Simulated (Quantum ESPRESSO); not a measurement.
# Ag K ELNES/XANES of ScAg (Pm-3m) from DFT, part 2 of 4

Aim: the near-edge shape at the Ag K edge of ScAg (Pm-3m), and what the core hole does to it.

Quantum ESPRESSO 7.5; X-ray absorption near-edge structure, plane-wave PAW PBEsol, one-electron final states by a Lanczos continued fraction.

So far. Step 2 (Ground state of the crystal): The mesh shows no gap, so the system is treated as a metal and the core electron is put at the Fermi level (neutral cell). Step 3 (Spectrum without a core hole, Ag atom 1): Main maxima below 30 eV (height): 11.9 eV (1.24) and 29.0 eV (1.54). A K edge sees empty p states on the absorber.

## 5. The atom with a core hole

Level of this step: all-electron atom with a core hole and its PAW potential, PBEsol, scalar-relativistic (Quantum ESPRESSO).

The final state has one core electron fewer, so a PAW data set is made for an atom with that hole.

The input, Ag.pbesol-n-kjpaw-1sch.ld1.in:

```
&input
   title='Ag', zed=47., rel=1, iswitch=3, dft='PBESOL',
   config='1s1 2s2 2p6 3s2 3p6 3d10 4s2 4p6 5s2 5p0 4d10'
/
&inputp
   file_pseudopw='Ag.pbesol-n-kjpaw-1sch.UPF', author='',
   lpaw=.true.,
   pseudotype=3,
   lloc=-1,
   rcloc=2.4,
   which_augfun='PSQ',
   rmatch_augfun_nc=.true.,
   nlcc=.true.,
   new_core_ps=.true.,
   rcore=1.8,
   tm=.true.,
   zval=12,
   lgipaw_reconstruction=.true., use_paw_as_gipaw=.true.
/
6
5S  1  0  2.00  0.00  1.60  2.20  0.0
5S  1  0  0.00  6.50  1.60  2.20  0.0
5P  2  1  0.00  0.00  1.60  2.20  0.0
5P  2  1  0.00  6.00  1.60  2.20  0.0
4D  3  2  10.00  0.00  1.60  1.70  0.0
4D  3  2  0.00  0.03  1.60  1.70  0.0
```

Run with:

```
ld1.x < Ag.pbesol-n-kjpaw-1sch.ld1.in > Ag.pbesol-n-kjpaw-1sch.ld1.out
```

The program printed:

```text
     [... banner and references ...]
PAW data will be used for GIPAW calculation
     --------------------------- All-electron run ----------------------------

     Ag
     scalar relativistic calculation

     atomic number is 47.00
     dft =PBESOL   lsd =0 sic =0 latt =0  beta=0.20 tr2=1.0E-14
     Exchange-correlation= PBESOL
                           (   1   4  10   8   0   0   0)
     mesh =1237 r(mesh) =  99.46963 a.u. xmin = -7.00 dx = 0.01250
     1 Ry =  13.60569312 eV, c = 137.03599908

     n l     nl                  e(Ry)          e(Ha)          e(eV)
     1 0     1S 1( 1.00)     -1905.4042      -952.7021    -25924.3450
     2 0     2S 1( 2.00)      -285.4259      -142.7130     -3883.4176
     2 1     2P 1( 6.00)      -259.1143      -129.5571     -3525.4293
[...]
3 2     3D 1(10.00)       -29.0173       -14.5086      -394.8001
[...]
4 2     4D 1(10.00)        -0.8747        -0.4374       -11.9013

     final scf error:  5.8E-15 reached in  34 iterations

     Etot =   -8745.106329 Ry,   -4372.553164 Ha, -118983.233039 eV

     Ekin =    9028.181018 Ry,    4514.090509 Ha,  122834.660392 eV
     Encl =  -21591.519596 Ry,  -10795.759798 Ha, -293767.589686 eV
     Eh   =    4081.968153 Ry,    2040.984076 Ha,   55538.006021 eV
     Exc  =    -263.735903 Ry,    -131.867952 Ha,   -3588.309767 eV

     normalization and overlap integrals

     s(1S/1S) =  1.000000  <r> =   0.0309  <r2> =    0.0013  r(max) =   0.0200
     s(1S/2S) = -0.011782
     s(1S/3S) = -0.004892
     s(1S/4S) = -0.002133
[...]
s(2S/2S) =  1.000000  <r> =   0.1329  <r2> =    0.0208  r(max) =   0.1122
[...]
s(2P/2P) =  1.000000  <r> =   0.1152  <r2> =    0.0162  r(max) =   0.0896
[...]
Encl =  -21591.519596 Ry,  -10795.759798 Ha, -293767.589686 eV
     Eh   =    4081.968153 Ry,    2040.984076 Ha,   55538.006021 eV
     Exc  =    -263.735903 Ry,    -131.867952 Ha,   -3588.309767 eV

     normalization and overlap integrals

[...]
s(3S/5S) = -0.000224
[...]
s(3P/5P) = -0.000121
     s(3D/3D) =  1.000000  <r> =   0.3345  <r2> =    0.1331  r(max) =   0.2658
     s(3D/4D) = -0.000429
     s(4S/4S) =  1.000000  <r> =   0.8852  <r2> =    0.8883  r(max) =   0.7984
     s(4S/5S) = -0.000135
     s(4P/4P) =  1.000000  <r> =   0.9614  <r2> =    1.0597  r(max) =   0.8499
     s(4P/5P) = -0.000072
     s(5S/5S) =  1.000000  <r> =   2.9074  <r2> =    9.7960  r(max) =   2.3393
     s(5P/5P) =  1.000000  <r> =   4.4904  <r2> =   24.4494  r(max) =   3.2784
     s(4D/4D) =  1.000000  <r> =   1.2875  <r2> =    2.0263  r(max) =   0.9752

     ------------------------ End of All-electron run ------------------------

     ---------------------- Testing the pseudopotential ----------------------

     Ag
     scalar relativistic calculation

     atomic number is 47.00   valence charge is 12.00
     dft = SLA  PW   PSX  PSC   lsd =0 sic =0 latt =0  beta=0.20 tr2=1.0E-14
     mesh =1237 r(mesh) =  99.46963 xmin = -7.00 dx = 0.01250

     n l     nl             e AE (Ry)        e PS (Ry)    De AE-PS (Ry)
     1 0     5S   1( 2.00)       -0.41258       -0.41259        0.00000
     2 1     5P   1( 0.00)       -0.08642       -0.08642       -0.00000
     3 2     4D   1(10.00)       -0.87473       -0.87473        0.00000

     eps = 2.7E-15  iter =  3

     Etot =   -8745.106329 Ry,   -4372.553164 Ha, -118983.233039 eV
     Etotps =  -337.098126 Ry,    -168.549063 Ha,   -4586.453652 eV

     Ekin =     188.327812 Ry,      94.163906 Ha,    2562.330417 eV
     Encl =    -349.460012 Ry,    -174.730006 Ha,   -4754.645684 eV
     Ehrt =      87.769975 Ry,      43.884987 Ha,    1194.171344 eV
     Ecxc =    -263.735901 Ry,    -131.867950 Ha,   -3588.309730 eV
     (Ecc =      -5.713616 Ry,      -2.856808 Ha,     -77.737705 eV)

     ---------------------- End of pseudopotential test ----------------------
```

Elapsed: 0.95 s, on 1 MPI rank of Intel Xeon 6975P-C (Granite Rapids), shared host; peak memory 0.13 GiB.

Removing the core electron and adding it to the valence shell costs the free atom 25602.8 eV.

## 6. Supercell with XCH, Ag atom 1

The holes are 5.9 Å apart. The excited electron is kept in the cell, where it fills the lowest empty states and screens the hole.

The input, scf.in:

```
&control
   calculation='scf', prefix='x', pseudo_dir='../pp', outdir='tmp', tprnfor=.true.
/
&system
   ibrav=0, nat=8, ntyp=3, nbnd=55
   ecutwfc=50, ecutrho=450
   occupations='smearing', smearing='mv', degauss=0.015
/
&electrons
   conv_thr=8.0e-08, electron_maxstep=120
   mixing_beta=0.5
/
ATOMIC_SPECIES
Ag0 1.0 Ag.pbesol-n-kjpaw-1sch.UPF
Ag 1.0 Ag.pbesol-n-kjpaw.UPF
Sc 1.0 Sc.pbesol-spn-kjpaw.UPF
CELL_PARAMETERS angstrom
  3.41200000 3.41200000 3.41200000
  -3.41200000 3.41200000 -3.41200000
  -3.41200000 -3.41200000 3.41200000
ATOMIC_POSITIONS crystal
Ag0  0.00000000 0.00000000 0.00000000
Ag   0.00000000 0.50000000 0.50000000
Ag   0.50000000 0.00000000 0.50000000
Ag   0.50000000 0.50000000 0.00000000
Sc   0.50000000 0.00000000 0.00000000
Sc   0.50000000 0.50000000 0.50000000
Sc   0.00000000 0.00000000 0.50000000
Sc   0.00000000 0.50000000 0.00000000
K_POINTS automatic
5 5 5 0 0 0
```

Run with:

```
OMP_NUM_THREADS=1 mpirun --oversubscribe --bind-to none -np 4 pw.x -nk 4 -in scf.in > scf.out
```

The program printed:

```text
     [... banner and references ...]
[banner, memory and clock lines left out]
using ibrav=0 with symmetry is DISCOURAGED, use correct ibrav instead

     G-vector sticks info

     bravais-lattice index     =            0
     lattice parameter (alat)  =      11.1678  a.u.
     unit-cell volume          =    1072.2194 (a.u.)^3
     number of atoms/cell      =            8
     number of atomic types    =            3
     number of electrons       =        89.00
     number of Kohn-Sham states=           55
     kinetic-energy cutoff     =      50.0000  Ry
     charge density cutoff     =     450.0000  Ry
     scf convergence threshold =      8.0E-08
     mixing beta               =       0.5000
     number of iterations used =            8  plain     mixing
     Exchange-correlation= SLA  PW   PSX  PSC
                           (   1   4  10   8   0   0   0)

     celldm(1)=  11.167823  celldm(2)=   0.000000  celldm(3)=   0.000000
     celldm(4)=   0.000000  celldm(5)=   0.000000  celldm(6)=   0.000000

     crystal axes: (cart. coord. in units of alat)
               a(1) = (   0.577350   0.577350   0.577350 )
               a(2) = (  -0.577350   0.577350  -0.577350 )
               a(3) = (  -0.577350  -0.577350   0.577350 )

     reciprocal axes: (cart. coord. in units 2 pi/alat)
               b(1) = ( -0.000000  0.866025  0.866025 )
               b(2) = ( -0.866025  0.866025  0.000000 )
               b(3) = ( -0.866025 -0.000000  0.866025 )

     PseudoPot. #1 for Ag:     Pseudo is Projector augmented-wave + core cor, Zval = 12.0

     PseudoPot. #2 for Ag:     Pseudo is Projector augmented-wave + core cor, Zval = 11.0

[...]
ethr =  1.64E-10,  avg # of iterations = 10.5

     End of self-consistent calculation

          k =-0.0000 0.0000 0.0000 (  6459 PWs)   bands (ev):

   -38.0582 -38.0346 -38.0346 -38.0346 -16.8219 -16.8219 -16.8219 -16.8186
   -16.8186 -16.8186 -16.6928 -16.6928 -16.6928 -16.6705 -16.6705 -16.6627
     2.8613   2.8613   2.8613   2.9646   2.9646   4.6277   6.1363   6.1363
     6.1399   6.1470   6.1470   6.1470   6.6601   6.6601   6.6601   6.9513
     6.9513   6.9513   7.0603   7.0603   7.6055   9.5148   9.7625   9.7625
    11.3110  11.3110  11.3110  11.7356  11.7356  11.7356  12.2253  12.2253
    12.4992  12.4992  12.4992  13.9094  13.9095  13.9095  14.0979

     [... bands of 9 further k-points ...]

     the Fermi energy is    11.7603 ev

!    total energy              =   -2008.57381631 Ry
     total all-electron energy =    -46733.707902 Ry
     estimated scf accuracy    <       0.00000004 Ry
     smearing contrib. (-TS)   =      -0.00063070 Ry
     internal energy E=F+TS    =   -2008.57318561 Ry

     The total energy is F=E-TS. E is the sum of the following terms:
     one-electron contribution =    -140.69788791 Ry
     hartree contribution      =     144.23786129 Ry
     xc contribution           =    -158.37898706 Ry
     ewald contribution        =    -559.05753584 Ry
     one-center paw contrib.   =   -1294.67663609 Ry

     convergence has been achieved in  11 iterations

     Forces acting on atoms (cartesian axes, Ry/au):

     atom    1 type  1   force =     0.00000000   -0.00000000   -0.00000000
     atom    2 type  2   force =    -0.00000000    0.00000000    0.00000000
     atom    3 type  2   force =    -0.00000000    0.00000000    0.00000000
[...]
atom    7 type  3   force =    -0.00000000    0.00000000    0.00000000
     atom    8 type  3   force =     0.00000000   -0.00000000   -0.00000000

     Total force =     0.000000     Total SCF correction =     0.000000

     XML data file, charge density, pseudopotentials, collected wavefunctions
```

The job ended after 49 s (4 MPI ranks; peak memory 0.29 GiB).

Energy with the hole: -635844.488 eV, cores included.

## 7. Spectrum with XCH, Ag atom 1

The Lanczos recursion gives the spectrum without computing empty bands; each polarisation needs a run of its own on the full k mesh. xe0 is set between filled and empty states, and states below it are cut, here at the Fermi level, which holds the excited electron. The file of filecore holds the core orbital, taken from the hole-free data set.

The input, xspectra.in:

```
&input_xspectra
   calculation='xanes_dipole', edge='K'
   prefix='x', outdir='tmp', xiabs=1, xe0=11.7603
   xonly_plot=.false., x_save_file='xanes.sav'
   xniter=3000, xcheck_conv=20, xerror=0.005
   xcoordcrys=.false., xepsilon(1)=1, xepsilon(2)=0, xepsilon(3)=0
/
&plot
   xnepoint=501, xemin=-10, xemax=70, terminator=.true., cut_occ_states=.true.
   xgamma=0.4
/
&pseudos
   filecore='../Ag.wfc'
/
&cut_occ
   cut_desmooth=0.1, cut_stepl=0.05, cut_stepu=0.05, cut_ierror=1e-5
/
5 5 5 0 0 0
```

Run with:

```
OMP_NUM_THREADS=1 mpirun --oversubscribe --bind-to none -np 4 xspectra.x -nk 4 -in xspectra.in > xspectra.out
```

The program printed:

```text
     [... banner and references ...]
Reading input_file

     calculation: xanes_dipole

     xepsilon  [cartesian coordinates]:   1.000000   0.000000   0.000000

     xonly_plot: FALSE
        => complete calculation: Lanczos + spectrum plot

     filecore (core-wavefunction file): ../Ag.wfc

     main plot parameters:
        cut_occ_states: TRUE
        gamma_mode:  constant
        -> using xgamma [eV]:  0.40
        xemin [eV]: -10.00
        xemax [eV]:  70.00
        xnepoint:  501
        xe0 [eV]:  11.760300 (energy zero read in input file)

     WARNING: variable ef_r is obsolete

                      Reading SCF save directory: x.save

     tmp/x.save/

     Exchange-correlation= PBESOL
                           (   1   4  10   8   0   0   0)

     G-vector sticks info

                           Getting the Fermi energy

     From SCF save directory:
        ehomo [eV]:   12.1163 (highest occupied level)
        elumo [eV]:   12.1253 (lowest occupied level)
        ef    [eV]:   12.1163

     -> ef (in eV) will be written in x_save_file

                           Energy zero of the spectrum

     -> ef will NOT be used as energy zero of the spectrum
       (because xe0 read in input file)

     G-vector sticks info

     bravais-lattice index     =            0
     lattice parameter (alat)  =      11.1678  a.u.
     unit-cell volume          =    1072.2194 (a.u.)^3
     number of atoms/cell      =            8
     number of atomic types    =            3
     number of electrons       =        89.00
     number of Kohn-Sham states=           55
     kinetic-energy cutoff     =      50.0000  Ry
     charge density cutoff     =     450.0000  Ry
     Exchange-correlation= PBESOL
                           (   1   4  10   8   0   0   0)

     celldm(1)=  11.167823  celldm(2)=   0.000000  celldm(3)=   0.000000
     celldm(4)=   0.000000  celldm(5)=   0.000000  celldm(6)=   0.000000

     crystal axes: (cart. coord. in units of alat)
               a(1) = (   0.577350   0.577350   0.577350 )
               a(2) = (  -0.577350   0.577350  -0.577350 )
               a(3) = (  -0.577350  -0.577350   0.577350 )

     reciprocal axes: (cart. coord. in units 2 pi/alat)
               b(1) = ( -0.000000  0.866025  0.866025 )
               b(2) = ( -0.866025  0.866025  0.000000 )
               b(3) = ( -0.866025 -0.000000  0.866025 )

     PseudoPot. #1 for Ag:     Pseudo is Projector augmented-wave + core cor, Zval = 12.0

     PseudoPot. #2 for Ag:     Pseudo is Projector augmented-wave + core cor, Zval = 11.0

     PseudoPot. #3 for Sc:     Pseudo is Projector augmented-wave + core cor, Zval = 11.0

     atomic species   valence    mass     pseudopotential
     Ag0              12.00     1.00000     Ag( 1.00)
     Ag               11.00     1.00000     Ag( 1.00)
     Sc               11.00     1.00000     Sc( 1.00)

     48 Sym. Ops., with inversion, found

   Cartesian axes

     site n.     atom                  positions (alat units)
         1        Ag0    tau(   1) = (   0.0000000   0.0000000   0.0000000  )
         2        Ag     tau(   2) = (  -0.5773503   0.0000000   0.0000000  )
         3        Ag     tau(   3) = (   0.0000000   0.0000000   0.5773503  )
         4        Ag     tau(   4) = (   0.0000000   0.5773503   0.0000000  )
         5        Sc     tau(   5) = (   0.2886751   0.2886751   0.2886751  )
         6        Sc     tau(   6) = (  -0.2886751   0.2886751   0.2886751  )
         7        Sc     tau(   7) = (  -0.2886751  -0.2886751   0.2886751  )
         8        Sc     tau(   8) = (  -0.2886751   0.2886751  -0.2886751  )

     number of k points=   125  Marzari-Vanderbilt smearing, width (Ry)=  0.0150

     Number of k-points >= 100: set verbosity='high' to print them.

     Dense  grid:   172903 G-vectors     FFT dimensions: (  75,  75,  75)

     Smooth grid:    51173 G-vectors     FFT dimensions: (  54,  54,  54)

     The potential is recalculated from file :
     tmp/x.save/charge-density

     Starting wfcs are   76 atomic wfcs
     Checking if some PAW data can be deallocated...

               Reading core wavefunction file for the absorbing atom

     ../Ag.wfc successfully read

                              Attributing the PAW radii
                     for the absorbing atom [units: Bohr radius]

        PAW proj 1: r_paw(l= 0)= 3.30  (1.5*r_cut)
        PAW proj 2: r_paw(l= 0)= 3.30  (1.5*r_cut)
        PAW proj 3: r_paw(l= 1)= 3.30  (1.5*r_cut)
        PAW proj 4: r_paw(l= 1)= 3.30  (1.5*r_cut)
        PAW proj 5: r_paw(l= 2)= 2.55  (1.5*r_cut)
        PAW proj 6: r_paw(l= 2)= 2.55  (1.5*r_cut)

        NB: The calculation will not necessary use all these r_paw values.
            - For a edge in the electric-dipole approximation,
              only the r_paw(l=1) values are used.
            - For a K edge in the electric-quadrupole approximation,
              only the r_paw(l=2) values are used.

            - For a L2 or L3 edge in the electric-quadrupole approximation,

              all projectors (s, p and d) are used.

                          Starting XANES calculation
                     in the electric dipole approximation

     Method of calculation based on the Lanczos recursion algorithm
        - STEP 1: Construction of a kpoint-dependent Lanczos basis,
          in which the Hamiltonian is tridiagonal (each 'iter'
          corresponds to the calculation of one more Lanczos vector)
        - STEP 2: Calculation of the cross-section as a continued fraction
          averaged over the k-points.

     ... Begin STEP 1 ...

        Radial transition matrix element(s) used in the calculation of the
        initial vector of the Lanczos basis (|tilde{phi}_abs> normalized)
        | For PAW proj. (l=1) #1: radial matrix element =   0.001394045
        | For PAW proj. (l=1) #2: radial matrix element =   0.002422967

NB: the    32 k-point are not all listed below because npool=  4
        |-------------------------------------------------------------
        ! k-point #     1:  (-0.0000,  0.0000,  0.0000),  0.0160,   1
        |-------------------------------------------------------------
 okvan= T
        |   Norm of the initial Lanczos vector: 0.17562723E-02
        |   Estimated error at iter     20:   1.00845302
        |   Estimated error at iter     40:   0.65827522
        |   Estimated error at iter     60:   0.47256513
        |   Estimated error at iter     80:   0.37034387
        |   Estimated error at iter    100:   0.11799882
[...]
!   => CONVERGED at iter    180 with error=  0.00011691
        |-------------------------------------------------------------
        ! k-point #     2:  (-0.1732, -0.0000,  0.1732),  0.0160,   1
        |-------------------------------------------------------------
 okvan= T
        |   Norm of the initial Lanczos vector: 0.17562716E-02
[...]
!   => CONVERGED at iter    640 with error=  0.00180728
        |-------------------------------------------------------------
     [... 29 further k-points ...]
        ! k-point #    32:  (-0.3464,  0.3464,  0.3464),  0.0160,   1
        |-------------------------------------------------------------
 okvan= T
        |   Norm of the initial Lanczos vector: 0.17562708E-02
[...]
|   Estimated error at iter    500:   0.01203199
        |   Estimated error at iter    520:   0.01267806
        |   Estimated error at iter    540:   0.01066918
        !   => CONVERGED at iter    560 with error=  0.00316184

     Results of STEP 1 successfully written in x_save_file
     x_save_file name:
     ->  xanes.sav
     x_save_file version:  2

     ... End STEP 1 ...

     ... Begin STEP 2 ...

     The spectrum is calculated using the following parameters:
        xe0 [eV]:   11.7603
        the occupied states are elimintate from the spectrum
        xemin [eV]: -10.00
        xemax [eV]:  70.00
        xnepoint:  501
        constant broadening parameter [eV]:    0.400
        Core level energy [eV]: -0.2551E+05
         (from electron binding energy of neutral atoms in X-ray data booklet)

     Cross-section successfully written in xanes.dat

     ... End STEP 2 ...

                                END JOB XSpectra
```

Run time: 1.9 min. Hardware: 4 MPI ranks; peak memory 0.24 GiB; 7.6 min of CPU time.

The Ag K spectrum, Ag atom 1, excited-electron core hole (neutral cell) (energy from the energy zero of the input (xe0, at the border of filled and empty states); intensity scaled to a mean of 1 over the first 20 eV; folded afterwards to Lorentzian half width 3.38 eV; the points at xe0, where the cut of filled states can leave a spike, are interpolated):

```csv
E (eV),intensity
-2.0,0.29
-1.5,0.32
-1.0,0.35
-0.5,0.39
0.0,0.42
0.5,0.46
1.0,0.49
1.5,0.52
2.0,0.56
2.5,0.59
3.0,0.63
3.5,0.67
4.0,0.71
4.5,0.76
5.0,0.81
5.5,0.86
6.0,0.91
6.5,0.97
7.0,1.02
7.5,1.07
8.0,1.11
8.5,1.15
9.0,1.18
9.5,1.20
10.0,1.21
10.5,1.22
11.0,1.22
11.5,1.22
12.0,1.21
12.5,1.20
13.0,1.19
13.5,1.18
14.0,1.17
14.5,1.15
15.0,1.14
15.5,1.13
16.0,1.13
16.5,1.13
17.0,1.13
17.5,1.14
18.0,1.16
18.5,1.17
19.0,1.19
19.5,1.21
20.0,1.23
20.5,1.24
21.0,1.26
21.5,1.27
22.0,1.29
22.5,1.30
23.0,1.32
23.5,1.34
24.0,1.36
24.5,1.38
25.0,1.40
25.5,1.42
26.0,1.44
26.5,1.45
27.0,1.47
27.5,1.48
28.0,1.48
28.5,1.48
29.0,1.48
29.5,1.47
30.0,1.46
30.5,1.45
31.0,1.44
31.5,1.44
32.0,1.43
```

Main maxima below 30 eV (height): 11.0 eV (1.22) and 28.4 eV (1.48). 

(Part 2 of 4 ends here.)

[Banner, clock and machine lines of the logs are left out without a mark of their own.]

[Logs are printed without paths, hosts, clocks, repeated set-up lines and the standing remarks that a program may print on its own settings, such as how far it seeks lower states.]

[Hosts, paths, dates, database ids (printed as entryN), source tags and the programs' standing remarks are cut or masked in the printed files.]

[Lists of maxima count a maximum above −3 eV only where it reaches 4 % of the highest in the window and stands out from its surroundings by 2 % of it (1.5 % where it reaches 55 %); shoulders and weaker maxima are passed over, and of the rest the first, up to two pre-edge ones and the few strongest are named.]
